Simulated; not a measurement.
## N_i (6-fold void) in Al3GaN4 (Pm), charge −1

One charge state (−1) of a self-interstitial in Al3GaN4 (Pm), run in a cell of 96 host atoms with 1 N put in.

Main program and level: unnamed code; plane-wave PAW DFT, PBEsol and r2SCAN; relaxation and single points of a defect supercell at fixed charge in a uniform background.

In doubt: warnings of the run leave room for a lower electronic state, so energies may not be the lowest and differences between runs may mislead.

## 1. Starting point

The cell holds 97 atoms: 36 Al, 12 Ga and 49 N. Cell: a = 10.087 Å, b = 9.390 Å, c = 10.836 Å, α = 90.0°, β = 90.0°, γ = 90.0°. It derives from Al3GaN4 (space group Pm). Nearest the centre at fractional (0.404, 0.167, 0.250): N97 at 0.00 Å, N24 at 2.05 Å, N8 at 2.05 Å, Al50 at 2.05 Å, Al67 at 2.06 Å, Al51 at 2.06 Å, N7 at 2.06 Å, N69 at 2.36 Å. The cell carries charge −1.

Known beforehand: the electronic dielectric constant, (4.99, 4.79, 4.80), and the static one, (9.98, 8.63, 8.67), from a response run on this crystal (DFPT, PBEsol) at that run's own cell.

The cell's shortest repeat is 9.4 Å.

## 2. Geometry, PBEsol

Each atom starts 0.05 Å or so off its site in a random direction: a symmetric start keeps its symmetry, and would miss off-centre moves and Jahn–Teller distortions. Forces are taken at one point at (¼, ¼, ¼). The cell holds 1 electron more than the neutral one, with a uniform background that keeps it neutral on the whole.

A first try with fixed occupations did not converge (100 cycles in all, 56 s). This run has a Fermi–Dirac width of 0.01 eV.

qm1.relax_smeared/input.yaml

```yaml
crystal:
  lattice:
    - [10.08692036, 0.0, 0.00025278]
    - [0.0, 9.39015678, 0.0]
    - [-0.00644816, 0.0, 10.83601904]
  atoms:
    - { symbol: Al, position: [0.25011429, 0.16666667, 0.08366547] }
    - { symbol: Al, position: [0.00045975, 0.16666667, 0.41740262] }
    - { symbol: Al, position: [0.00054363, 0.0, 0.16584607] }
    - { symbol: Ga, position: [0.24970976, 0.0, 0.33310101] }
    - { symbol: "N", position: [0.05558729, 0.0, 0.33316331] }
    - { symbol: "N", position: [0.06122767, 0.16666667, 0.08357752] }
    - { symbol: "N", position: [0.31256195, 0.16666667, 0.42009678] }
    - { symbol: "N", position: [0.31159516, 0.0, 0.16314772] }
    - { symbol: Al, position: [0.25011429, 0.16666667, 0.58366547] }
    - { symbol: Al, position: [0.00045975, 0.16666667, 0.91740262] }
    - { symbol: Al, position: [0.00054363, 0.0, 0.66584607] }
    - { symbol: Ga, position: [0.24970976, 0.0, 0.83310101] }
    - { symbol: "N", position: [0.05558729, 0.0, 0.83316331] }
    - { symbol: "N", position: [0.06122767, 0.16666667, 0.58357752] }
    - { symbol: "N", position: [0.31256195, 0.16666667, 0.92009678] }
    - { symbol: "N", position: [0.31159516, 0.0, 0.66314772] }
    - { symbol: Al, position: [0.25011429, 0.5, 0.08366547] }
    - { symbol: Al, position: [0.00045975, 0.5, 0.41740262] }
    - { symbol: Al, position: [0.00054363, 0.33333333, 0.16584607] }
    - { symbol: Ga, position: [0.24970976, 0.33333333, 0.33310101] }
    - { symbol: "N", position: [0.05558729, 0.33333333, 0.33316331] }
    - { symbol: "N", position: [0.06122767, 0.5, 0.08357752] }
    - { symbol: "N", position: [0.31256195, 0.5, 0.42009678] }
    - { symbol: "N", position: [0.31159516, 0.33333333, 0.16314772] }
    - { symbol: Al, position: [0.25011429, 0.5, 0.58366547] }
    - { symbol: Al, position: [0.00045975, 0.5, 0.91740262] }
    - { symbol: Al, position: [0.00054363, 0.33333333, 0.66584607] }
    - { symbol: Ga, position: [0.24970976, 0.33333333, 0.83310101] }
    - { symbol: "N", position: [0.05558729, 0.33333333, 0.83316331] }
    - { symbol: "N", position: [0.06122767, 0.5, 0.58357752] }
    - { symbol: "N", position: [0.31256195, 0.5, 0.92009678] }
    - { symbol: "N", position: [0.31159516, 0.33333333, 0.66314772] }
    - { symbol: Al, position: [0.25011429, 0.83333333, 0.08366547] }
    - { symbol: Al, position: [0.00045975, 0.83333333, 0.41740262] }
    - { symbol: Al, position: [0.00054363, 0.66666667, 0.16584607] }
    - { symbol: Ga, position: [0.24970976, 0.66666667, 0.33310101] }
    - { symbol: "N", position: [0.05558729, 0.66666667, 0.33316331] }
    - { symbol: "N", position: [0.06122767, 0.83333333, 0.08357752] }
    - { symbol: "N", position: [0.31256195, 0.83333333, 0.42009678] }
    - { symbol: "N", position: [0.31159516, 0.66666667, 0.16314772] }
    - { symbol: Al, position: [0.25011429, 0.83333333, 0.58366547] }
    - { symbol: Al, position: [0.00045975, 0.83333333, 0.91740262] }
    - { symbol: Al, position: [0.00054363, 0.66666667, 0.66584607] }
    - { symbol: Ga, position: [0.24970976, 0.66666667, 0.83310101] }
    - { symbol: "N", position: [0.05558729, 0.66666667, 0.83316331] }
    - { symbol: "N", position: [0.06122767, 0.83333333, 0.58357752] }
    - { symbol: "N", position: [0.31256195, 0.83333333, 0.92009678] }
    - { symbol: "N", position: [0.31159516, 0.66666667, 0.66314772] }
    - { symbol: Al, position: [0.75011429, 0.16666667, 0.08366547] }
    - { symbol: Al, position: [0.50045975, 0.16666667, 0.41740262] }
    - { symbol: Al, position: [0.50054363, 0.0, 0.16584607] }
    - { symbol: Ga, position: [0.74970976, 0.0, 0.33310101] }
    - { symbol: "N", position: [0.55558729, 0.0, 0.33316331] }
    - { symbol: "N", position: [0.56122767, 0.16666667, 0.08357752] }
    - { symbol: "N", position: [0.81256195, 0.16666667, 0.42009678] }
    - { symbol: "N", position: [0.81159516, 0.0, 0.16314772] }
    - { symbol: Al, position: [0.75011429, 0.16666667, 0.58366547] }
    - { symbol: Al, position: [0.50045975, 0.16666667, 0.91740262] }
    - { symbol: Al, position: [0.50054363, 0.0, 0.66584607] }
    - { symbol: Ga, position: [0.74970976, 0.0, 0.83310101] }
    - { symbol: "N", position: [0.55558729, 0.0, 0.83316331] }
    - { symbol: "N", position: [0.56122767, 0.16666667, 0.58357752] }
    - { symbol: "N", position: [0.81256195, 0.16666667, 0.92009678] }
    - { symbol: "N", position: [0.81159516, 0.0, 0.66314772] }
    - { symbol: Al, position: [0.75011429, 0.5, 0.08366547] }
    - { symbol: Al, position: [0.50045975, 0.5, 0.41740262] }
    - { symbol: Al, position: [0.50054363, 0.33333333, 0.16584607] }
    - { symbol: Ga, position: [0.74970976, 0.33333333, 0.33310101] }
    - { symbol: "N", position: [0.55558729, 0.33333333, 0.33316331] }
    - { symbol: "N", position: [0.56122767, 0.5, 0.08357752] }
    - { symbol: "N", position: [0.81256195, 0.5, 0.42009678] }
    - { symbol: "N", position: [0.81159516, 0.33333333, 0.16314772] }
    - { symbol: Al, position: [0.75011429, 0.5, 0.58366547] }
    - { symbol: Al, position: [0.50045975, 0.5, 0.91740262] }
    - { symbol: Al, position: [0.50054363, 0.33333333, 0.66584607] }
    - { symbol: Ga, position: [0.74970976, 0.33333333, 0.83310101] }
    - { symbol: "N", position: [0.55558729, 0.33333333, 0.83316331] }
    - { symbol: "N", position: [0.56122767, 0.5, 0.58357752] }
    - { symbol: "N", position: [0.81256195, 0.5, 0.92009678] }
    - { symbol: "N", position: [0.81159516, 0.33333333, 0.66314772] }
    - { symbol: Al, position: [0.75011429, 0.83333333, 0.08366547] }
    - { symbol: Al, position: [0.50045975, 0.83333333, 0.41740262] }
    - { symbol: Al, position: [0.50054363, 0.66666667, 0.16584607] }
    - { symbol: Ga, position: [0.74970976, 0.66666667, 0.33310101] }
    - { symbol: "N", position: [0.55558729, 0.66666667, 0.33316331] }
    - { symbol: "N", position: [0.56122767, 0.83333333, 0.08357752] }
    - { symbol: "N", position: [0.81256195, 0.83333333, 0.42009678] }
    - { symbol: "N", position: [0.81159516, 0.66666667, 0.16314772] }
    - { symbol: Al, position: [0.75011429, 0.83333333, 0.58366547] }
    - { symbol: Al, position: [0.50045975, 0.83333333, 0.91740262] }
    - { symbol: Al, position: [0.50054363, 0.66666667, 0.66584607] }
    - { symbol: Ga, position: [0.74970976, 0.66666667, 0.83310101] }
    - { symbol: "N", position: [0.55558729, 0.66666667, 0.83316331] }
    - { symbol: "N", position: [0.56122767, 0.83333333, 0.58357752] }
    - { symbol: "N", position: [0.81256195, 0.83333333, 0.92009678] }
    - { symbol: "N", position: [0.81159516, 0.66666667, 0.66314772] }
    - { symbol: "N", position: [0.404496, 0.166667, 0.25014] }
  host:
    repeats: [2, 3, 2]
    atoms:
      - { symbol: Al, position: [0.50022857, 0.5, 0.16733093] }
      - { symbol: Al, position: [0.00091951, 0.5, 0.83480524] }
      # ... 6 more atoms of the perfect host
total_charge: -1
basis:
  ecutwfc: 420
  xc_grid: 2
hamiltonian:
  xc: pbesol
kpoints:
  mp_grid: { grid: [1, 1, 1], shift: [0.25, 0.25, 0.25] }
scf:
  occupations: { method: fermi_dirac, width: 0.01 }
  max_iter: 100
output:
  forces: true
  charged_corrections:
    epsilon: [4.99, 4.79, 4.8]
    static_epsilon: [9.98, 8.63, 8.67]
    defect_position: [0.404496, 0.166667, 0.25014]
relax:
  f_tol: 0.02
  max_steps: 80
  random_displacement: { amplitude: 0.05, seed: 9794 }
checkpoint:
  write: "../qm1.relax_smeared.run"
  compress: false
  write_wavefunctions: true
  write_every: 100000
```

Launch:

```
$ dft run input.yaml --threads 8 --pin off --max-ram 14131MiB --backend cpu --events-out ev --progress --plain --runs-dir out
```

Numbers of over 12 decimals in the logs are rounded to 6 here.

The log of the run:

```text
[... repeated set-up lines and file paths are left out, and long positions are rounded to six places ...]
Engine: dft, aarch64-unknown-linux-gnu
Pseudopotentials: kind: paw
Pseudopotential: Al, paw, valence charge 3, recommended cutoff 420 eV (normal), Al.paw
Pseudopotential: Ga, paw, valence charge 13, recommended cutoff 420 eV (normal), Ga.paw
Pseudopotential: N, paw, valence charge 5, recommended cutoff 420 eV (normal), N.paw
Functional definition: PBEsol
  exchange = pbesol_x
  correlation = pbesol_c
Crystal: 97 atoms, lattice volume = 1026.364 Å³
Basis set: ecut = 420 eV, 20007 PW (Γ), exchange–correlation on 144×128×150 points (8 copies of the dense FFT grid, shifted against one another)
Bands: 352, of which v1, the nominal top of the filled ones, is band 255 counted from 1 (254 counted from 0)
Symmetry: 1 space group operations
k-points: 1
Non-local potential: Al, projectors of the file, l = 0: 2, l = 1: 2, l = 2: 1
Non-local potential: Ga, projectors of the file, l = 0: 2, l = 1: 2, l = 2: 3, l = 3: 1
Non-local potential: N, projectors of the file, l = 0: 2, l = 1: 2, l = 2: 1
PAW form: soft (Blöchl's): semilocal exchange-correlation on the pseudo side does not see the compensation charge
PAW frozen core: Al, regenerated for the run's functional, and the local potential with it (the file was generated under x = pbe(κ = 0.804, μ = 0.219515), c = pbe(β = 0.066725))
PAW frozen core: Ga, regenerated for the run's functional, and the local potential with it (the file was generated under x = pbe(κ = 0.804, μ = 0.219515), c = pbe(β = 0.066725))
PAW frozen core: N, regenerated for the run's functional, and the local potential with it (the file was generated under x = pbe(κ = 0.804, μ = 0.219515), c = pbe(β = 0.066725))
PAW one-centre angular grid: Al, 110 points (default); XC on 64 Gauss nodes
PAW one-centre angular grid: Ga, 590 points (default); XC on 64 Gauss nodes
PAW one-centre angular grid: N, 110 points (default); XC on 64 Gauss nodes
Initial density: superposition of atomic densities (neutral atoms scaled as one to the charged cell's electrons: chi_scale 0, normalization atom), corrected by the library's trained network
Initial wavefunctions: pseudopotential atomic-orbital guess
Functional: x = pbesol(κ = 0.804, μ = 0.123457), c = pbesol(β = 0.046)
SCF iter   1: F=—  HF=-82445.895542 eV  |F-HF|=—  |Δ(HF+E_count)|=         —  Δρ=2.32e-2  dr2=5.91e0  ethr=1.77e-3  ⟨swp⟩=6.0  Hψ=1394  notcnv=0  defer=78
preconditioner: auto → Resta (q_TF=auto, 2.428 Å⁻¹)  ε∞=4.3  [insulator: Δε(μ)=0.085 eV  Ē_g=14.409 eV  σ=0.010 eV  W_gap=0.97  n_scr=252 (ndim 8)  ℏωp=26.2 eV  f_vac=0.000  D(μ)=5.70/eV (n_scr^D=18)  ε∞_Penn≈4.3]
SCF iter   2: F=—  HF=-82445.040539 eV  |F-HF|=—  |Δ(HF+E_count)|=   8.55e-1  Δρ=2.17e-2  dr2=3.15e0  ethr=1.16e-3  ⟨swp⟩=2.0  Hψ=557  notcnv=0  defer=92
SCF iter   3: F=—  HF=-82444.870666 eV  |F-HF|=—  |Δ(HF+E_count)|=   1.70e-1  Δρ=1.66e-2  dr2=1.73e0  ethr=6.18e-4  ⟨swp⟩=2.0  Hψ=560  notcnv=0  defer=89
SCF iter   4: F=—  HF=-82444.771912 eV  |F-HF|=—  |Δ(HF+E_count)|=   9.88e-2  Δρ=1.88e-2  dr2=1.59e0  ethr=3.40e-4  ⟨swp⟩=2.0  Hψ=411  notcnv=0  defer=89
SCF iter   5: F=—  HF=-82444.685210 eV  |F-HF|=—  |Δ(HF+E_count)|=   8.67e-2  Δρ=1.01e-2  dr2=5.62e-1  ethr=3.11e-4  ⟨swp⟩=1.0  Hψ=405  notcnv=0  defer=89
SCF iter   6: F=—  HF=-82444.734913 eV  |F-HF|=—  |Δ(HF+E_count)|=   4.97e-2  Δρ=2.00e-2  dr2=1.76e0  ethr=1.10e-4  ⟨swp⟩=2.0  Hψ=411  notcnv=0  defer=89  recentre
SCF iter   7: F=—  HF=-82444.653832 eV  |F-HF|=—  |Δ(HF+E_count)|=   8.11e-2  Δρ=3.82e-3  dr2=8.32e-2  ethr=1.10e-4  ⟨swp⟩=2.0  Hψ=410  notcnv=0  defer=89
SCF iter   8: F=—  HF=-82444.667624 eV  |F-HF|=—  |Δ(HF+E_count)|=   1.38e-2  Δρ=9.05e-3  dr2=3.71e-1  ethr=1.63e-5  ⟨swp⟩=2.0  Hψ=418  notcnv=0  defer=89  recentre
SCF iter   9: F=—  HF=-82444.659373 eV  |F-HF|=—  |Δ(HF+E_count)|=   8.25e-3  Δρ=8.87e-3  dr2=3.84e-1  ethr=1.63e-5  ⟨swp⟩=1.0  Hψ=405  notcnv=0  defer=89
SCF iter  10: F=—  HF=-82444.644232 eV  |F-HF|=—  |Δ(HF+E_count)|=   1.51e-2  Δρ=3.11e-3  dr2=3.82e-2  ethr=1.63e-5  ⟨swp⟩=2.0  Hψ=264  notcnv=0  defer=89
SCF iter  11: F=—  HF=-82444.644519 eV  |F-HF|=—  |Δ(HF+E_count)|=   2.87e-4  Δρ=2.97e-3  dr2=3.39e-2  ethr=7.49e-6  ⟨swp⟩=2.0  Hψ=410  notcnv=0  defer=89
SCF iter  12: F=—  HF=-82444.643160 eV  |F-HF|=—  |Δ(HF+E_count)|=   1.36e-3  Δρ=1.78e-3  dr2=1.24e-2  ethr=6.64e-6  ⟨swp⟩=1.0  Hψ=263  notcnv=0  defer=89
SCF iter  13: F=—  HF=-82444.642716 eV  |F-HF|=—  |Δ(HF+E_count)|=   4.44e-4  Δρ=6.46e-4  dr2=1.58e-3  ethr=2.44e-6  ⟨swp⟩=1.0  Hψ=263  notcnv=0  defer=89
SCF iter  14: F=—  HF=-82444.641487 eV  |F-HF|=—  |Δ(HF+E_count)|=   1.23e-3  Δρ=3.61e-4  dr2=5.00e-4  ethr=3.10e-7  ⟨swp⟩=2.0  Hψ=264  notcnv=0  defer=89
SCF iter  15: F=—  HF=-82444.641474 eV  |F-HF|=—  |Δ(HF+E_count)|=   1.25e-5  Δρ=1.89e-4  dr2=1.89e-4  ethr=9.81e-8  ⟨swp⟩=1.0  Hψ=263  notcnv=0  defer=89
SCF iter  16: F=—  HF=-82444.641471 eV  |F-HF|=—  |Δ(HF+E_count)|=   3.23e-6  Δρ=1.03e-4  dr2=4.22e-5  ethr=3.70e-8  ⟨swp⟩=1.0  Hψ=263  notcnv=0  defer=89
SCF iter  17: F=—  HF=-82444.641470 eV  |F-HF|=—  |Δ(HF+E_count)|=   1.25e-6  Δρ=6.33e-5  dr2=1.72e-5  ethr=8.27e-9  ⟨swp⟩=1.0  Hψ=263  notcnv=0  defer=89
[...]
relax step   6: F+E_penalty+E_count = -82451.21168089 eV  Δ(F+E_penalty+E_count) = -3.189e-1 eV  max|allowed force component| = 1.236e0 eV/Å  Δτ_max = 0.2000 Å  (6 SCF iters, dr2 threshold 1.00e-4 eV, accepted)
relax step   7: F+E_penalty+E_count = -82451.39389983 eV  Δ(F+E_penalty+E_count) = -1.822e-1 eV  max|allowed force component| = 1.116e0 eV/Å  Δτ_max = 0.1909 Å  (6 SCF iters, dr2 threshold 1.00e-4 eV, accepted)
relax step   8: F+E_penalty+E_count = -82451.52592768 eV  Δ(F+E_penalty+E_count) = -1.320e-1 eV  max|allowed force component| = 6.716e-1 eV/Å  Δτ_max = 0.0496 Å  (6 SCF iters, dr2 threshold 1.00e-4 eV, accepted)
relax step   9: F+E_penalty+E_count = -82451.73510938 eV  Δ(F+E_penalty+E_count) = -2.092e-1 eV  max|allowed force component| = 9.442e-1 eV/Å  Δτ_max = 0.2000 Å  (6 SCF iters, dr2 threshold 1.00e-4 eV, accepted)
relax step  10: F+E_penalty+E_count = -82451.94420472 eV  Δ(F+E_penalty+E_count) = -2.091e-1 eV  max|allowed force component| = 1.169e0 eV/Å  Δτ_max = 0.1956 Å  (6 SCF iters, dr2 threshold 1.00e-4 eV, accepted)
relax step  11: F+E_penalty+E_count = -82452.22561418 eV  Δ(F+E_penalty+E_count) = -2.814e-1 eV  max|allowed force component| = 6.479e-1 eV/Å  Δτ_max = 0.2000 Å  (6 SCF iters, dr2 threshold 1.00e-4 eV, accepted)
relax step  12: F+E_penalty+E_count = -82452.28296830 eV  Δ(F+E_penalty+E_count) = -5.735e-2 eV  max|allowed force component| = 5.972e-2 eV/Å  Δτ_max = 0.1260 Å  (6 SCF iters, dr2 threshold 1.00e-4 eV, accepted)
relax step  13: F+E_penalty+E_count = -82452.28296857 eV  Δ(F+E_penalty+E_count) = -2.700e-7 eV  max|allowed force component| = 5.959e-2 eV/Å  Δτ_max = 0.0000 Å  (6 SCF iters, accepted)
relax step  14: F+E_penalty+E_count = -82452.28325884 eV  Δ(F+E_penalty+E_count) = -2.903e-4 eV  max|allowed force component| = 7.759e-2 eV/Å  Δτ_max = 0.0195 Å  (6 SCF iters, accepted)
relax step  15: F+E_penalty+E_count = -82452.28398136 eV  Δ(F+E_penalty+E_count) = -7.225e-4 eV  max|allowed force component| = 1.357e-2 eV/Å  Δτ_max = 0.0151 Å  (6 SCF iters, dr2 threshold 6.00e-6 eV, accepted)
[...]
relax step  16: F+E_penalty+E_count = -82452.28398138 eV  Δ(F+E_penalty+E_count) = -2.001e-8 eV  max|allowed force component| = 1.360e-2 eV/Å  Δτ_max = 0.0000 Å  (6 SCF iters, accepted)
NSCF: frozen V_eff on 1 k-points
the band table was solved once a step of the walk had ended and its energy, with any forces and stress, was formed, with the checks that follow a solve (1491 applications of the Hamiltonian). They found nothing against the state; [...]
SCF converged after 6 iterations
Free energy (F): -82452.283981 eV
Harris-Foulkes:  -82452.283981 eV  (|F-HF|=1.60e-10)
Internal energy: -82452.283981 eV  (E = F + TS)
E sigma→0 (E₀):  -82452.283981 eV
Fermi energy:    10.798009 eV
--- Per-component energies (eV) ---
  E_band       = 318.386295
  E_kinetic    = 8838.164564
  E_local      = -38261.926855  (includes V_loc(G=0)·N_el)
  E_nonlocal   = 7765.681373
  E_hartree    = 16828.823275
  E_xc         = -5230.738140
  E_vxc        = -5569.445279  (∫ρ·V_xc dr)
  E_paw        = -45839.167276  (= ΣΔE_a)
  E_vpaw       = -6111.736621  (= ΣTr[D̂ρ^β])
  E_aug_tail   = 0.003676  (compensation charges beyond the density's cutoff)
  E_ewald      = -26565.546180
  E_core_change = 12.421581  (= ΣΔE_core)
  E_smearing   = -0.000000  (= −TS)
  E_closure    = 0.000000  (closes the sum)
  E_deformation_potential = -17.496685  (in the stress; not in F)
  Σ components = -82452.283981   (vs F -82452.283981, Δ=0.00e0)
--- Forces (eV/Å), atoms counted from 1 ---
  atom   1  Al     0.00232300    -0.00054848    -0.00116183
  atom   2  Al     0.00508023     0.00250389     0.00260238
  [... 4 atoms left out ...]
  atom   7  N      0.00080927     0.00324241     0.00314063
  atom   8  N     -0.00151649    -0.00119458    -0.00184577
  [... 15 atoms left out ...]
  atom  24  N     -0.00022257    -0.00122452     0.01360385
  [... 25 atoms left out ...]
  atom  50  Al    -0.00248762    -0.00073467     0.00123015
  atom  51  Al    -0.00364191     0.00033427     0.00459001
  [... 1 atom left out ...]
  atom  53  N      0.00122822     0.00114761    -0.00121926
  [... 13 atoms left out ...]
  atom  67  Al    -0.00355391     0.00290023     0.00457993
  [... 1 atom left out ...]
  atom  69  N     -0.00086776    -0.00231294     0.00010686
  [... 27 atoms left out ...]
  atom  97  N      0.00070649    -0.00251166    -0.01177831
  max |Σ_I F_I| component: 1.29e-4 eV/Å
--- Charged-cell corrections in eV (Makov–Payne, q = -1.000 e, ε = [9.980, 8.630, 8.670]) ---
  F (periodic)     = -82452.283981  (uncorrected; the corrections below are reported, never added to it)
  E_corr1          = +0.221687  (monopole, q²α_M/2ε̄L, of the cell on which ε is isotropic)
  F Makov-Payne    = -82452.062295  (F + E_corr1; no measured alignment; for a localised charge, not one spread in a band: unchecked)
  no potential alignment in this run, which stands beside a crystal: run the host's input off dft write-host-input, and read the two finished runs by dft place-levels (neither reads a slab, a wire or a sheet, whose cell leaves a vacuum)
--- Band table (eV) ---
  k-point 0: bands = ["-8.7011", "-7.4565", "-7.1323", "-7.0887", [... 344 left out ...] "17.5623", "17.5864", "17.6257", "17.7164"]
--- Relaxed structure (16 steps of the walk, 16 accepted, 0 SCFs on fresh bases) ---
  F+E_penalty+E_count = -82452.28398138 eV   max|allowed force component| = 1.360e-2 eV/Å
  atoms:
    - { symbol: Al, position: [0.246106, 0.145281, 0.079606] }
    - { symbol: Al, position: [0.003008, 0.164762, 0.418072] }
    [... 4 atoms left out ...]
    - { symbol: N, position: [0.313351, 0.162011, 0.431309] }
    - { symbol: N, position: [0.312002, -0.013435, 0.163259] }
    [... 15 atoms left out ...]
    - { symbol: N, position: [0.329537, 0.413152, 0.191230] }
    [... 25 atoms left out ...]
    - { symbol: Al, position: [0.499503, 0.166179, 0.417261] }
    - { symbol: Al, position: [0.499628, 0.001601, 0.165220] }
    [... 1 atom left out ...]
    - { symbol: N, position: [0.555809, -0.000938, 0.333249] }
    [... 13 atoms left out ...]
    - { symbol: Al, position: [0.501099, 0.331621, 0.170775] }
    [... 1 atom left out ...]
    - { symbol: N, position: [0.562340, 0.331915, 0.337961] }
    [... 27 atoms left out ...]
    - { symbol: N, position: [0.329945, 0.250610, 0.190046] }
```

The job ended after 3.3 min (8 threads of Arm Neoverse V1, shared host; peak memory 2.3 GiB; 25 min of CPU time).

(Part 1 of 2 ends here.)

[Logs are printed without paths, hosts, clocks, repeated set-up lines and the standing remarks that a program may print on its own settings, such as how far it seeks lower states.]

[Hosts, paths, dates, database ids (printed as entryN), source tags and the programs' standing remarks are cut or masked in the printed files.]

[A defect's name tells the site on which it was built; relaxed atoms can leave that site.]

[For some hosts the program warned that the k-mesh of the response run may be too coarse for force constants and the static dielectric constant; such warnings are not shown here.]
